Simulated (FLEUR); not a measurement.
**Mn3InC: parallel and opposed starts**

Does Mn3InC prefer parallel or opposed moments?

Method: PBE; all-electron FLAPW, Dirac cores, scalar-relativistic bands, in FLEUR MaX-R8.1.

This is a report of a sequence of runs, with most program output left out.

### Step 1. Starting point

It takes space group Pm-3m (No. 221, cubic). The conventional cell has a = 3.949 Å, b = 3.949 Å, c = 3.949 Å, α = 90.00°, β = 90.00°, γ = 90.00°. Nearest to Mn lie 2 C at 1.97 Å and 8 Mn at 2.79 Å and 4 In at 2.79 Å. Nearest to In lie 12 Mn at 2.79 Å. Nearest to C lie 6 Mn at 1.97 Å. Farther neighbours are not listed.

As a file:

```xyz
5
Lattice="3.9487 0.0000 0.0000 0.0000 3.9487 0.0000 0.0000 0.0000 3.9487" Properties=species:S:1:pos:R:3 pbc="T T T"
Mn    1.9743    0.0000    0.0000
Mn    0.0000    0.0000    1.9743
Mn    0.0000    1.9743    0.0000
In    1.9743    1.9743    1.9743
C     0.0000    0.0000    0.0000
```

The cell comes from a database of computed structures and need not be the stable phase.

### Step 2. Start 1: ferro +++

The parallel start comes first: it shows whether parallel moments hold.

inpgen writes inp.xml from crystal.txt; cutoffs, mixing, functional, smearing and local orbitals are then set in the file. The k list default-1 (kpts.xml, not shown) is a Γ-centred 8×8×8 mesh; where the ranks do not divide the number of points, some are split in two of half the weight.

Contents of inp.xml:

```
<?xml version="1.0" encoding="UTF-8" standalone="no"?>
<fleurInput fleurInputVersion="0.39">
   <comment>
      Mn3InC
   </comment>
   <calculationSetup>
      <cutoffs Kmax="4.4" Gmax="13.2" GmaxXC="13.2" numbands="0"/>
      <scfLoop itmax="90" minDistance="0.00002" maxIterBroyd="15" imix="Anderson" alpha="0.05" precondParam="0.0" spinf="2.0" sdNocoIR="T"/>
      <coreElectrons ctail="T" frcor="F" kcrel="0" coretail_lmax="0"/>
      <xcFunctional name="pbe" relativisticCorrections="F"/>
      <magnetism jspins="2"/>
      <soc l_soc="F" theta="0.0" phi="0.0" spav="F"/>
      <expertModes spex="0" secvar="F"/>
      <geometryOptimization l_f="F" forcealpha="1.0" forcemix="BFGS" epsdisp="0.00001" epsforce="0.00001"/>
      <ldaU l_linMix="F" mixParam="0.05" spinf="1.0"/>
   </calculationSetup>
   <cell>
      <bzIntegration valenceElectrons="62.0" mode="hist" fermiSmearingEnergy="0.00183747">
         <kPointListSelection listName="default-1"/>
         <xi:include xmlns:xi="http://www.w3.org/2001/XInclude" href="kpts.xml"> </xi:include>
      </bzIntegration>
      <xi:include xmlns:xi="http://www.w3.org/2001/XInclude" href="sym.xml"> </xi:include>
      <bulkLattice scale="1.0">
         <bravaisMatrix>
            <row-1>    7.4618954077936586     0.0000000000000000     0.0000000000000000</row-1>
            <row-2>    0.0000000000000000     7.4618954077936586     0.0000000000000000</row-2>
            <row-3>    0.0000000000000000     0.0000000000000000     7.4618954077936586</row-3>
         </bravaisMatrix>
      </bulkLattice>
   </cell>
   <atomSpecies>
      <species name="Manganese 3.502" element="Mn" atomicNumber="25">
         <mtSphere radius="2.32" gridPoints="767" logIncrement="0.016"/>
         <atomicCutoffs lmax="8" lnonsphr="6"/>
         <electronConfig flipSpins="F">
            <coreConfig>(1s1/2) (2s1/2) (2p1/2) (2p3/2)</coreConfig>
            <valenceConfig>(3s1/2) (3p1/2) (3p3/2) (4s1/2) (3d3/2) (3d5/2)</valenceConfig>
            <stateOccupation state="(3d3/2)" spinUp="1.251" spinDown="0.749"/>
            <stateOccupation state="(3d5/2)" spinUp="3.0" spinDown="0.0"/>
         </electronConfig>
         <energyParameters s="4" p="4" d="3" f="4"/>
         <lo type="SCLO" l="0" n="3" eDeriv="0"/>
         <lo type="SCLO" l="1" n="3" eDeriv="0"/>
      </species>
      <species name="Indium (In)" element="In" atomicNumber="49">
         <mtSphere radius="2.8" gridPoints="925" logIncrement="0.014"/>
         <atomicCutoffs lmax="10" lnonsphr="8"/>
         <electronConfig flipSpins="F">
            <coreConfig>(1s1/2) (2s1/2) (2p1/2) (2p3/2) (3s1/2) (3p1/2) (3p3/2) (4s1/2) (3d3/2) (3d5/2) (4p1/2) (4p3/2)</coreConfig>
            <valenceConfig>(5s1/2) (4d3/2) (4d5/2) (5p1/2) (5p3/2)</valenceConfig>
            <stateOccupation state="(5p1/2)" spinUp="0.166667" spinDown="0.166667"/>
            <stateOccupation state="(5p3/2)" spinUp="0.333333" spinDown="0.333333"/>
         </electronConfig>
         <energyParameters s="5" p="5" d="5" f="4"/>
         <lo type="SCLO" l="2" n="4" eDeriv="0"/>
      </species>
      <species name="Carbon (C)" element="C" atomicNumber="6">
         <mtSphere radius="1.31" gridPoints="433" logIncrement="0.023"/>
         <atomicCutoffs lmax="6" lnonsphr="4"/>
         <electronConfig flipSpins="F">
            <coreConfig>(1s1/2)</coreConfig>
            <valenceConfig>(2s1/2) (2p1/2) (2p3/2)</valenceConfig>
            <stateOccupation state="(2p1/2)" spinUp="0.333333" spinDown="0.333333"/>
            <stateOccupation state="(2p3/2)" spinUp="0.666667" spinDown="0.666667"/>
         </electronConfig>
         <energyParameters s="2" p="2" d="3" f="4"/>
      </species>
   </atomSpecies>
   <atomGroups>
      <atomGroup species="Manganese 3.502">
         <relPos label="                   1">1.000/2.000 .0000000000 .0000000000</relPos>
         <relPos label="                   2">.0000000000 .0000000000 1.000/2.000</relPos>
         <relPos label="                   3">.0000000000 1.000/2.000 .0000000000</relPos>
         <force calculate="T" relaxXYZ="TTT"/>
      </atomGroup>
      <atomGroup species="Indium (In)">
         <relPos label="                   4">1.000/2.000 1.000/2.000 1.000/2.000</relPos>
         <force calculate="T" relaxXYZ="TTT"/>
      </atomGroup>
      <atomGroup species="Carbon (C)">
         <relPos label="                   5">.0000000000 .0000000000 .0000000000</relPos>
         <force calculate="T" relaxXYZ="TTT"/>
      </atomGroup>
   </atomGroups>
   <output dos="F" band="F" slice="F">
      <bandDOS minEnergy="-.5*Htr" maxEnergy="0.5*Htr" sigma="0.015" storeEVData="T"/>
      <plotting iplot="0" polar="F">
         <plot TwoD="T" vec1="  1.0  0.0  0.0" vec2="  0.0  1.0  0.0" vec3="  0.0  0.0  1.0" zero="  0.0  0.0  0.0" file="plot"/>
      </plotting>
      <moessbauerParams electricFieldGradient="F" isomerShift="F" coreHyperfine="F" valenceHyperfine="F"/>
   </output>
</fleurInput>
```

Contents of crystal.txt:

```
Mn3InC
&input film=F cartesian=F /
3.94866500000  0.00000000000  0.00000000000
0.00000000000  3.94866500000  0.00000000000
0.00000000000  0.00000000000  3.94866500000
1.8897261246
1.0 1.0 1.0

5
25 0.50000000000  0.00000000000  0.00000000000 : 3.502
25 0.00000000000  0.00000000000  0.50000000000 : 3.502
25 0.00000000000  0.50000000000  0.00000000000 : 3.502
49 0.50000000000  0.50000000000  0.50000000000
6 0.00000000000  0.00000000000  0.00000000000

&kpt div1=8 div2=8 div3=8 gamma=T /
```

On the command line:

```sh
> OMP_NUM_THREADS=1 inpgen -f crystal.txt > inpgen.log  # inp.xml is then edited as shown
> OMP_NUM_THREADS=1 mpirun -n 8 fleur_MPI > fleur.log
```

It took 86 s on 8 MPI ranks of Intel Xeon Platinum 8259CL at 2.50GHz (Skylake/Cascade Lake), shared host; peak memory 0.66 GiB.

Spin moment in the muffin-tin sphere by atom:

```csv
atom,spin moment in the muffin-tin sphere (μB)
Mn1,2.08
Mn2,2.08
Mn3,2.08
In4,-0.12
C5,-0.12
```

Read from the output:

- free energy: -255715.5911 eV
- program's band gap on this mesh (in a metal only a level spacing): 0 eV
- magnetization: 5.989 μB
- final state: ferromagnetic, with opposed induced moments

After 34 cycles the largest moment stands at 2.08 μB.

### Step 3. Order 2, typed as antiferro q=(1/2,1/2,1/2) +-+-+-

Reversing part of the moments tests the sign of the couplings between them.

This order needs a doubled cell of 10 atoms. The mesh is halved along the doubled vector, so that both cells sample the same points. The k list default-1 (kpts.xml, not shown) is a Γ-centred 4×8×8 mesh.

Edit inp.xml of step 2 so:

```diff
@@ -17,3 +17,3 @@
    <cell>
-      <bzIntegration valenceElectrons="62.0" mode="hist" fermiSmearingEnergy="0.00183747">
+      <bzIntegration valenceElectrons="124.0" mode="hist" fermiSmearingEnergy="0.00183747">
          <kPointListSelection listName="default-1"/>
@@ -24,5 +24,5 @@
          <bravaisMatrix>
-            <row-1>    7.4618954077936586     0.0000000000000000     0.0000000000000000</row-1>
-            <row-2>    0.0000000000000000     7.4618954077936586     0.0000000000000000</row-2>
-            <row-3>    0.0000000000000000     0.0000000000000000     7.4618954077936586</row-3>
+            <row-1>   14.9237908155873171     0.0000000000000000     0.0000000000000000</row-1>
+            <row-2>    7.4618954077936586     7.4618954077936586     0.0000000000000000</row-2>
+            <row-3>    7.4618954077936586     0.0000000000000000     7.4618954077936586</row-3>
          </bravaisMatrix>
@@ -39,2 +39,15 @@
             <stateOccupation state="(3d5/2)" spinUp="3.0" spinDown="0.0"/>
+         </electronConfig>
+         <energyParameters s="4" p="4" d="3" f="4"/>
+         <lo type="SCLO" l="0" n="3" eDeriv="0"/>
+         <lo type="SCLO" l="1" n="3" eDeriv="0"/>
+      </species>
+      <species name="Manganese -3.502" element="Mn" atomicNumber="25">
+         <mtSphere radius="2.32" gridPoints="767" logIncrement="0.016"/>
+         <atomicCutoffs lmax="8" lnonsphr="6"/>
+         <electronConfig flipSpins="F">
+            <coreConfig>(1s1/2) (2s1/2) (2p1/2) (2p3/2)</coreConfig>
+            <valenceConfig>(3s1/2) (3p1/2) (3p3/2) (4s1/2) (3d3/2) (3d5/2)</valenceConfig>
+            <stateOccupation state="(3d3/2)" spinUp="0.749" spinDown="1.251"/>
+            <stateOccupation state="(3d5/2)" spinUp="0.0" spinDown="3.0"/>
          </electronConfig>
@@ -70,5 +83,17 @@
       <atomGroup species="Manganese 3.502">
-         <relPos label="                   1">1.000/2.000 .0000000000 .0000000000</relPos>
-         <relPos label="                   2">.0000000000 .0000000000 1.000/2.000</relPos>
-         <relPos label="                   3">.0000000000 1.000/2.000 .0000000000</relPos>
+         <relPos label="                   1">.0000000000 .0000000000 .0000000000</relPos>
+         <force calculate="T" relaxXYZ="TTT"/>
+      </atomGroup>
+      <atomGroup species="Manganese -3.502">
+         <relPos label="                   2">1.000/2.000 .0000000000 .0000000000</relPos>
+         <force calculate="T" relaxXYZ="TTT"/>
+      </atomGroup>
+      <atomGroup species="Manganese 3.502">
+         <relPos label="                   3">1.000/2.000 .0000000000 1.000/2.000</relPos>
+         <relPos label="                   5">1.000/2.000 1.000/2.000 .0000000000</relPos>
+         <force calculate="T" relaxXYZ="TTT"/>
+      </atomGroup>
+      <atomGroup species="Manganese -3.502">
+         <relPos label="                   4">.0000000000 .0000000000 1.000/2.000</relPos>
+         <relPos label="                   6">.0000000000 1.000/2.000 .0000000000</relPos>
          <force calculate="T" relaxXYZ="TTT"/>
@@ -76,3 +101,7 @@
       <atomGroup species="Indium (In)">
-         <relPos label="                   4">1.000/2.000 1.000/2.000 1.000/2.000</relPos>
+         <relPos label="                   7">1.000/2.000 1.000/2.000 1.000/2.000</relPos>
+         <force calculate="T" relaxXYZ="TTT"/>
+      </atomGroup>
+      <atomGroup species="Indium (In)">
+         <relPos label="                   8">.0000000000 1.000/2.000 1.000/2.000</relPos>
          <force calculate="T" relaxXYZ="TTT"/>
@@ -80,3 +109,4 @@
       <atomGroup species="Carbon (C)">
-         <relPos label="                   5">.0000000000 .0000000000 .0000000000</relPos>
+         <relPos label="                   9">-1.000/4.000 .0000000000 .0000000000</relPos>
+         <relPos label="                  10">1.000/4.000 .0000000000 .0000000000</relPos>
          <force calculate="T" relaxXYZ="TTT"/>
```

Contents of crystal.txt:

```
Mn3InC
&input film=F cartesian=F /
7.89733000000  0.00000000000  0.00000000000
3.94866500000  3.94866500000  0.00000000000
3.94866500000  0.00000000000  3.94866500000
1.8897261246
1.0 1.0 1.0

10
25 0.25000000000  0.00000000000  0.00000000000 : 3.502
25 0.75000000000  0.00000000000  0.00000000000 : -3.502
25 0.75000000000  0.00000000000  0.50000000000 : 3.502
25 0.25000000000  0.00000000000  0.50000000000 : -3.502
25 0.75000000000  0.50000000000  0.00000000000 : 3.502
25 0.25000000000  0.50000000000  0.00000000000 : -3.502
49 0.75000000000  0.50000000000  0.50000000000
49 0.25000000000  0.50000000000  0.50000000000
6 0.00000000000  0.00000000000  0.00000000000
6 0.50000000000  0.00000000000  0.00000000000

&kpt div1=4 div2=8 div3=8 gamma=T /
```

Wall time 11 min (8 MPI ranks); peak memory 1.9 GiB.

The run was cut off at its time limit.

After 22 cycles the density distance stands at 0.23 me/bohr³, still falling.

### Step 4. Start 3: antiferro q=(0,0,1/2) +-+-+-

An opposed order shows whether neighbours prefer unlike signs.

The cell is doubled to 10 atoms to hold this order. The mesh is halved along the doubled vector, so that both cells sample the same points. The k list default-1 (kpts.xml, not shown) is a Γ-centred 8×8×4 mesh.

Edit inp.xml of step 3 so:

```diff
@@ -24,5 +24,5 @@
          <bravaisMatrix>
-            <row-1>   14.9237908155873171     0.0000000000000000     0.0000000000000000</row-1>
-            <row-2>    7.4618954077936586     7.4618954077936586     0.0000000000000000</row-2>
-            <row-3>    7.4618954077936586     0.0000000000000000     7.4618954077936586</row-3>
+            <row-1>    7.4618954077936586     0.0000000000000000     0.0000000000000000</row-1>
+            <row-2>    0.0000000000000000     7.4618954077936586     0.0000000000000000</row-2>
+            <row-3>    0.0000000000000000     0.0000000000000000    14.9237908155873171</row-3>
          </bravaisMatrix>
@@ -83,3 +83,4 @@
       <atomGroup species="Manganese 3.502">
-         <relPos label="                   1">.0000000000 .0000000000 .0000000000</relPos>
+         <relPos label="                   1">1.000/2.000 .0000000000 .0000000000</relPos>
+         <relPos label="                   5">.0000000000 1.000/2.000 .0000000000</relPos>
          <force calculate="T" relaxXYZ="TTT"/>
@@ -87,3 +88,4 @@
       <atomGroup species="Manganese -3.502">
-         <relPos label="                   2">1.000/2.000 .0000000000 .0000000000</relPos>
+         <relPos label="                   2">1.000/2.000 .0000000000 1.000/2.000</relPos>
+         <relPos label="                   6">.0000000000 1.000/2.000 1.000/2.000</relPos>
          <force calculate="T" relaxXYZ="TTT"/>
@@ -91,4 +93,3 @@
       <atomGroup species="Manganese 3.502">
-         <relPos label="                   3">1.000/2.000 .0000000000 1.000/2.000</relPos>
-         <relPos label="                   5">1.000/2.000 1.000/2.000 .0000000000</relPos>
+         <relPos label="                   3">.0000000000 .0000000000 1.000/4.000</relPos>
          <force calculate="T" relaxXYZ="TTT"/>
@@ -96,4 +97,3 @@
       <atomGroup species="Manganese -3.502">
-         <relPos label="                   4">.0000000000 .0000000000 1.000/2.000</relPos>
-         <relPos label="                   6">.0000000000 1.000/2.000 .0000000000</relPos>
+         <relPos label="                   4">.0000000000 .0000000000 -1.000/4.000</relPos>
          <force calculate="T" relaxXYZ="TTT"/>
@@ -101,3 +101,3 @@
       <atomGroup species="Indium (In)">
-         <relPos label="                   7">1.000/2.000 1.000/2.000 1.000/2.000</relPos>
+         <relPos label="                   7">1.000/2.000 1.000/2.000 1.000/4.000</relPos>
          <force calculate="T" relaxXYZ="TTT"/>
@@ -105,3 +105,3 @@
       <atomGroup species="Indium (In)">
-         <relPos label="                   8">.0000000000 1.000/2.000 1.000/2.000</relPos>
+         <relPos label="                   8">1.000/2.000 1.000/2.000 -1.000/4.000</relPos>
          <force calculate="T" relaxXYZ="TTT"/>
@@ -109,4 +109,7 @@
       <atomGroup species="Carbon (C)">
-         <relPos label="                   9">-1.000/4.000 .0000000000 .0000000000</relPos>
-         <relPos label="                  10">1.000/4.000 .0000000000 .0000000000</relPos>
+         <relPos label="                   9">.0000000000 .0000000000 .0000000000</relPos>
+         <force calculate="T" relaxXYZ="TTT"/>
+      </atomGroup>
+      <atomGroup species="Carbon (C)">
+         <relPos label="                  10">.0000000000 .0000000000 1.000/2.000</relPos>
          <force calculate="T" relaxXYZ="TTT"/>
```

Contents of crystal.txt:

```
Mn3InC
&input film=F cartesian=F /
3.94866500000  0.00000000000  0.00000000000
0.00000000000  3.94866500000  0.00000000000
0.00000000000  0.00000000000  7.89733000000
1.8897261246
1.0 1.0 1.0

10
25 0.50000000000  0.00000000000  0.00000000000 : 3.502
25 0.50000000000  0.00000000000  0.50000000000 : -3.502
25 0.00000000000  0.00000000000  0.25000000000 : 3.502
25 0.00000000000  0.00000000000  0.75000000000 : -3.502
25 0.00000000000  0.50000000000  0.00000000000 : 3.502
25 0.00000000000  0.50000000000  0.50000000000 : -3.502
49 0.50000000000  0.50000000000  0.25000000000
49 0.50000000000  0.50000000000  0.75000000000
6 0.00000000000  0.00000000000  0.00000000000
6 0.00000000000  0.00000000000  0.50000000000

&kpt div1=8 div2=8 div3=4 gamma=T /
```

Elapsed: 11 min, on 8 MPI ranks; peak memory 1.7 GiB.

The run was cut off at its time limit.

After 24 cycles the density distance stands at 0.67 me/bohr³, above the threshold of 2e-05.

### Step 5. Order 4, typed as antiferro q=(0,0,1/2) +-+--+

Another pattern of signs weighs the neighbour shells otherwise.

The cell is doubled to 10 atoms to hold this order. The mesh is halved along the doubled vector, so that both cells sample the same points.

Edit inp.xml of step 4 so:

```diff
@@ -84,3 +84,3 @@
          <relPos label="                   1">1.000/2.000 .0000000000 .0000000000</relPos>
-         <relPos label="                   5">.0000000000 1.000/2.000 .0000000000</relPos>
+         <relPos label="                   6">.0000000000 1.000/2.000 1.000/2.000</relPos>
          <force calculate="T" relaxXYZ="TTT"/>
@@ -89,3 +89,3 @@
          <relPos label="                   2">1.000/2.000 .0000000000 1.000/2.000</relPos>
-         <relPos label="                   6">.0000000000 1.000/2.000 1.000/2.000</relPos>
+         <relPos label="                   5">.0000000000 1.000/2.000 .0000000000</relPos>
          <force calculate="T" relaxXYZ="TTT"/>
@@ -110,5 +110,2 @@
          <relPos label="                   9">.0000000000 .0000000000 .0000000000</relPos>
-         <force calculate="T" relaxXYZ="TTT"/>
-      </atomGroup>
-      <atomGroup species="Carbon (C)">
          <relPos label="                  10">.0000000000 .0000000000 1.000/2.000</relPos>
```

Edit crystal.txt of step 4 so:

```diff
@@ -13,4 +13,4 @@
 25 0.00000000000  0.00000000000  0.75000000000 : -3.502
-25 0.00000000000  0.50000000000  0.00000000000 : 3.502
-25 0.00000000000  0.50000000000  0.50000000000 : -3.502
+25 0.00000000000  0.50000000000  0.00000000000 : -3.502
+25 0.00000000000  0.50000000000  0.50000000000 : 3.502
 49 0.50000000000  0.50000000000  0.25000000000
```

Wall time 10 min (8 MPI ranks); peak memory 1.6 GiB.

The run was cut off at its time limit.

After 24 cycles the density distance stands at 0.29 me/bohr³, above the threshold of 2e-05.

(Part 1 of 2 ends here.)

[Logs and program files are shortened in this print: banners, set-up blocks, solver, clock and traceback lines can be left out without a mark of their own.]

[Logs are printed without paths, hosts, clocks, repeated set-up lines and the standing remarks that a program may print on its own settings, such as how far it seeks lower states.]

[Hosts, paths, dates, database ids (printed as entryN), source tags and the programs' standing remarks are cut or masked in the printed files.]

[Where a cell is said to come from a database of computed structures, the database is the Materials Project.]
